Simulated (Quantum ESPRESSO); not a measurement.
# Carriers in SiO2, part 4 of 8

How do electrons and holes move in SiO2? Find the band edges, their curvature and the transport coefficients against doping.

Quantum ESPRESSO 7.5; DFT PBEsol, scalar-relativistic, plane waves, GBRV ultrasoft pseudopotentials.

So far, gap on the ground-state mesh (eV): step 2 (a first look on a coarse mesh) 5.28; step 3 (relaxing the structure) 5.65. The relaxed cell has a, b, c = 4.083, 5.042, 4.497 Å (conventional setting).

### 5. Bands over the whole zone

Transport needs the bands over the whole zone. They are solved at fixed density on 10×8×10 points, with empty bands.

Input file nscf.in:

```
&CONTROL
  verbosity = 'high'
  calculation = 'nscf'
  prefix      = 'x'
  outdir      = './tmp'
  pseudo_dir  = './pseudo'
/
&SYSTEM
  nbnd = 50
  ibrav       = 0
  nat         = 12
  ntyp        = 2
  ecutwfc     = 45.0
  ecutrho     = 270.0
  occupations = 'fixed'
/
&ELECTRONS
  diago_full_acc = .true.
  diago_thr_init = 1.0d-9
  conv_thr         = 1.0d-12
  mixing_beta      = 0.7
  electron_maxstep = 100
/
ATOMIC_SPECIES
 Si     28.0850  Si.upf
 O      15.9990  O.upf
CELL_PARAMETERS angstrom
     4.082524678    0.000000000    0.000000000
     0.000000000    5.042426514    0.000000000
     0.000000000    0.000000000    4.497098179
ATOMIC_POSITIONS crystal
 Si     0.500000000   0.347943477   0.750000000
 Si     0.000000000   0.152056523   0.250000000
 Si     0.500000000   0.652056523   0.250000000
 Si     0.000000000   0.847943477   0.750000000
 O      0.268368348   0.617174824   0.580176078
 O      0.768368348   0.882825176   0.419823922
 O      0.231631652   0.882825176   0.080176078
 O      0.731631652   0.617174824   0.919823922
 O      0.268368348   0.382825175   0.080176078
 O      0.768368348   0.117174825   0.919823922
 O      0.231631652   0.117174825   0.580176078
 O      0.731631652   0.382825175   0.419823922
K_POINTS automatic
 10 8 10 0 0 0
```

On the command line:

```
$ OMP_NUM_THREADS=1 mpirun -n 8 pw.x -nk 8 -in nscf.in > nscf.out
```

Log:

```text
[banner, memory and clock lines left out]
Program PWSCF v.7.5

     Atomic positions and unit cell read from directory:
     ./tmp/x.save/

     Message from routine setup:
     using ibrav=0 with symmetry is DISCOURAGED, use correct ibrav instead

     G-vector sticks info

     bravais-lattice index     =            0
     lattice parameter (alat)  =       7.7149  a.u.
     unit-cell volume          =     624.7372 (a.u.)^3
     number of atoms/cell      =           12
     number of atomic types    =            2
     number of electrons       =        64.00
     number of Kohn-Sham states=           50
     kinetic-energy cutoff     =      45.0000  Ry
     charge density cutoff     =     270.0000  Ry
     Exchange-correlation= SLA  PW   PSX  PSC
                           (   1   4  10   8   0   0   0)

     celldm(1)=   7.714854  celldm(2)=   0.000000  celldm(3)=   0.000000
     celldm(4)=   0.000000  celldm(5)=   0.000000  celldm(6)=   0.000000

     crystal axes: (cart. coord. in units of alat)
               a(1) = (   1.000000   0.000000   0.000000 )
               a(2) = (   0.000000   1.235125   0.000000 )
               a(3) = (   0.000000   0.000000   1.101548 )

     reciprocal axes: (cart. coord. in units 2 pi/alat)
               b(1) = (  1.000000  0.000000  0.000000 )
               b(2) = (  0.000000  0.809635  0.000000 )
               b(3) = (  0.000000  0.000000  0.907813 )

     PseudoPot. # 1 for Si read from file:
     ./pseudo/Si.upf
     Pseudo is Ultrasoft + core correction, Zval =  4.0
     Using radial grid of  899 points,  6 beta functions with:
                l(1) =   0
                l(2) =   0
                l(3) =   1
                l(4) =   1
                l(5) =   2
                l(6) =   2
     Q(r) pseudized with  8 coefficients,  rinner =    0.900   0.900   0.900
                                                       0.900   0.900

     PseudoPot. # 2 for O  read from file:
     ./pseudo/O.upf
     Pseudo is Ultrasoft + core correction, Zval =  6.0
     Using radial grid of  737 points,  5 beta functions with:
                l(1) =   0
                l(2) =   0
                l(3) =   1
                l(4) =   1
                l(5) =   2
     Q(r) pseudized with  8 coefficients,  rinner =    0.900   0.900   0.900
                                                       0.900   0.900

     atomic species   valence    mass     pseudopotential
     Si                4.00    28.08500     Si( 1.00)
     O                 6.00    15.99900     O ( 1.00)

      8 Sym. Ops., with inversion, found ( 6 have fractional translation)

   Cartesian axes

     site n.     atom                  positions (alat units)
         1        Si     tau(   1) = (   0.5000000   0.4297535   0.8261612  )
         2        Si     tau(   2) = (   0.0000000   0.1878087   0.2753871  )
         3        Si     tau(   3) = (   0.5000000   0.8053710   0.2753871  )
         4        Si     tau(   4) = (   0.0000000   1.0473158   0.8261612  )
         5        O      tau(   5) = (   0.2683683   0.7622878   0.6390920  )
         6        O      tau(   6) = (   0.7683683   1.0903991   0.4624563  )
         7        O      tau(   7) = (   0.2316317   1.0903991   0.0883178  )
         8        O      tau(   8) = (   0.7316317   0.7622878   1.0132305  )
         9        O      tau(   9) = (   0.2683683   0.4728368   0.0883178  )
        10        O      tau(  10) = (   0.7683683   0.1447255   1.0132305  )
        11        O      tau(  11) = (   0.2316317   0.1447255   0.6390920  )
        12        O      tau(  12) = (   0.7316317   0.4728368   0.4624563  )

   Crystallographic axes

     site n.     atom                  positions (cryst. coord.)
         1        Si     tau(   1) = (  0.5000000  0.3479435  0.7500000  )
         2        Si     tau(   2) = (  0.0000000  0.1520565  0.2500000  )
         3        Si     tau(   3) = (  0.5000000  0.6520565  0.2500000  )
         4        Si     tau(   4) = (  0.0000000  0.8479435  0.7500000  )
         5        O      tau(   5) = (  0.2683683  0.6171748  0.5801761  )
         6        O      tau(   6) = (  0.7683683  0.8828252  0.4198239  )
         7        O      tau(   7) = (  0.2316317  0.8828252  0.0801761  )
         8        O      tau(   8) = (  0.7316317  0.6171748  0.9198239  )
         9        O      tau(   9) = (  0.2683683  0.3828252  0.0801761  )
        10        O      tau(  10) = (  0.7683683  0.1171748  0.9198239  )
        11        O      tau(  11) = (  0.2316317  0.1171748  0.5801761  )
        12        O      tau(  12) = (  0.7316317  0.3828252  0.4198239  )

     number of k points=   180
                       cart. coord. in units 2pi/alat
        k(    1) = (   0.0000000   0.0000000   0.0000000), wk =   0.0025000
        k(    2) = (   0.0000000   0.0000000   0.0907813), wk =   0.0050000
        k(    3) = (   0.0000000   0.0000000   0.1815626), wk =   0.0050000
        k(    4) = (   0.0000000   0.0000000   0.2723439), wk =   0.0050000
        k(    5) = (   0.0000000   0.0000000   0.3631252), wk =   0.0050000
        k(    6) = (   0.0000000   0.0000000  -0.4539066), wk =   0.0025000
        [...]

                       cryst. coord.
        k(    1) = (   0.0000000   0.0000000   0.0000000), wk =   0.0025000
        k(    2) = (   0.0000000   0.0000000   0.1000000), wk =   0.0050000
        k(    3) = (   0.0000000   0.0000000   0.2000000), wk =   0.0050000
        k(    4) = (   0.0000000   0.0000000   0.3000000), wk =   0.0050000
        k(    5) = (   0.0000000   0.0000000   0.4000000), wk =   0.0050000
        k(    6) = (   0.0000000   0.0000000  -0.5000000), wk =   0.0025000
        [...]

     Dense  grid:    46725 G-vectors     FFT dimensions: (  48,  50,  48)

     Smooth grid:    25513 G-vectors     FFT dimensions: (  36,  48,  40)

     Dynamical RAM for                 wfc:       2.43 MB

     Dynamical RAM for     wfc (w. buffer):       2.43 MB

     Dynamical RAM for           str. fact:       1.43 MB

     Dynamical RAM for           local pot:       0.00 MB

     Dynamical RAM for          nlocal pot:       8.55 MB

     Dynamical RAM for                qrad:       2.64 MB

     Dynamical RAM for          rho,v,vnew:       4.78 MB

     Dynamical RAM for           G-vectors:       2.87 MB

     Dynamical RAM for          h,s,v(r/c):       0.46 MB

     Dynamical RAM for          <psi|beta>:       0.13 MB

     Dynamical RAM for                 psi:       4.86 MB

     Dynamical RAM for                hpsi:       4.86 MB

     Dynamical RAM for                spsi:       4.86 MB

     Dynamical RAM for      wfcinit/wfcrot:       4.92 MB

     Dynamical RAM for           addusdens:      17.91 MB

     Check: negative core charge=   -0.000002

     The potential is recalculated from file :
     ./tmp/x.save/charge-density

     Starting wfcs are   48 randomized atomic wfcs +    2 random wfcs

     Band Structure Calculation
     Davidson diagonalization with overlap

     Computing kpt #:     1  of    23 on this pool

     Computing kpt #:     2  of    23 on this pool

     Computing kpt #:     3  of    23 on this pool

     Computing kpt #:     4  of    23 on this pool

     Computing kpt #:     5  of    23 on this pool

     Computing kpt #:     6  of    23 on this pool

     Computing kpt #:     7  of    23 on this pool

     Computing kpt #:     8  of    23 on this pool

     Computing kpt #:     9  of    23 on this pool

     Computing kpt #:    10  of    23 on this pool

     Computing kpt #:    11  of    23 on this pool

     Computing kpt #:    12  of    23 on this pool

     Computing kpt #:    13  of    23 on this pool

     Computing kpt #:    14  of    23 on this pool

     Computing kpt #:    15  of    23 on this pool

     Computing kpt #:    16  of    23 on this pool

     Computing kpt #:    17  of    23 on this pool

     Computing kpt #:    18  of    23 on this pool

     Computing kpt #:    19  of    23 on this pool

     Computing kpt #:    20  of    23 on this pool

     Computing kpt #:    21  of    23 on this pool

     Computing kpt #:    22  of    23 on this pool

     Computing kpt #:    23  of    23 on this pool

     ethr =  1.00E-09,  avg # of iterations = 48.7

     End of band structure calculation

          k = 0.0000 0.0000 0.0000 (  3179 PWs)   bands (ev):

   -11.8251  -9.0236  -8.7675  -8.4696  -8.1822  -7.4858  -7.4695  -7.2332
    -0.0946   0.9200   1.8028   2.1200   2.9651   3.3018   3.6194   4.5539
     4.8753   5.2543   5.5090   5.6873   6.1647   6.4479   6.5559   7.3811
     7.4796   7.7198   8.4222   8.7110   9.3817   9.7914   9.8339  10.1873
    15.8382  17.7950  18.8999  19.0738  20.1282  20.2828  21.6632  21.9560
    22.0652  22.4255  22.5505  22.7086  22.8222  23.5835  23.7107  24.2572
    24.7135  24.7494

          k = 0.0000 0.0000 0.0908 (  3178 PWs)   bands (ev):

   -11.7769  -8.9978  -8.9233  -8.4585  -8.1558  -7.4901  -7.4437  -7.2526
    -0.0860   1.0485   1.4305   2.5088   3.0717   3.3282   3.5334   4.4809
     4.8309   4.8582   5.6867   5.9679   6.4402   6.4656   6.4717   7.0647
     7.3785   8.0948   8.3633   8.6415   9.3583   9.7517   9.7658  10.1685
    16.0207  17.8623  19.0635  19.0833  19.9761  20.0969  21.4961  21.5059
    21.7056  22.1147  22.7518  22.7757  23.0992  23.3311  24.1691  24.6131
    24.7135  24.8528

          k = 0.0000 0.0000 0.1816 (  3180 PWs)   bands (ev):

   -11.6335  -9.2977  -8.9232  -8.4325  -8.0789  -7.5430  -7.3921  -7.3082
    -0.0589   1.0025   1.4251   2.9405   3.3709   3.3792   3.4026   4.2380
     4.4039   4.8061   5.9313   6.2069   6.4179   6.5320   6.8423   6.9024
     7.0147   8.1758   8.5688   8.5929   9.2874   9.5742   9.6961  10.1130
[...]
24.9697  25.0779

          k = 0.0000 0.0000 0.2723 (  3160 PWs)   bands (ev):

[...]
17.1198  18.3139  18.5540  18.6498  19.8199  19.9881  20.0898  20.1460
    21.3561  22.0080  22.5056  23.0535  23.0821  24.2322  24.4576  24.9012
    24.9425  25.1450

     [... levels at further points cut ...]
          k =-0.5000-0.4048-0.4539 (  3216 PWs)   bands (ev):

    -9.2920  -9.2920  -9.2920  -9.2920  -8.2471  -8.2471  -8.2471  -8.2471
     1.8123   1.8123   1.8123   1.8123   3.9725   3.9725   3.9725   3.9725
     5.1005   5.1005   5.1005   5.1005   7.1417   7.1417   7.1417   7.1417
     7.7227   7.7227   7.7227   7.7227   9.1757   9.1757   9.1757   9.1757
    18.3952  18.3952  18.3952  18.3952  21.2471  21.2471  21.2471  21.2471
    23.0262  23.0262  23.0262  23.0262  23.8273  23.8273  23.8273  23.8273
    24.4817  24.4817

     highest occupied, lowest unoccupied level (ev):    10.1873   15.8382

     XML data file, pseudopotentials, collected wavefunctions
```

It took 85 s on 8 MPI ranks of Arm Neoverse V1, shared host; peak memory 0.09 GiB; 11 min of CPU time.

This step gave:

* gap on the band mesh: 5.651 eV

(Part 4 of 8 ends here.)

[Launcher and loader lines and one remark on files are left out of these logs.]

[Logs are printed without paths, hosts, clocks, repeated set-up lines and the standing remarks that a program may print on its own settings, such as how far it seeks lower states.]

[Hosts, paths, dates, database ids (printed as entryN), source tags and the programs' standing remarks are cut or masked in the printed files.]
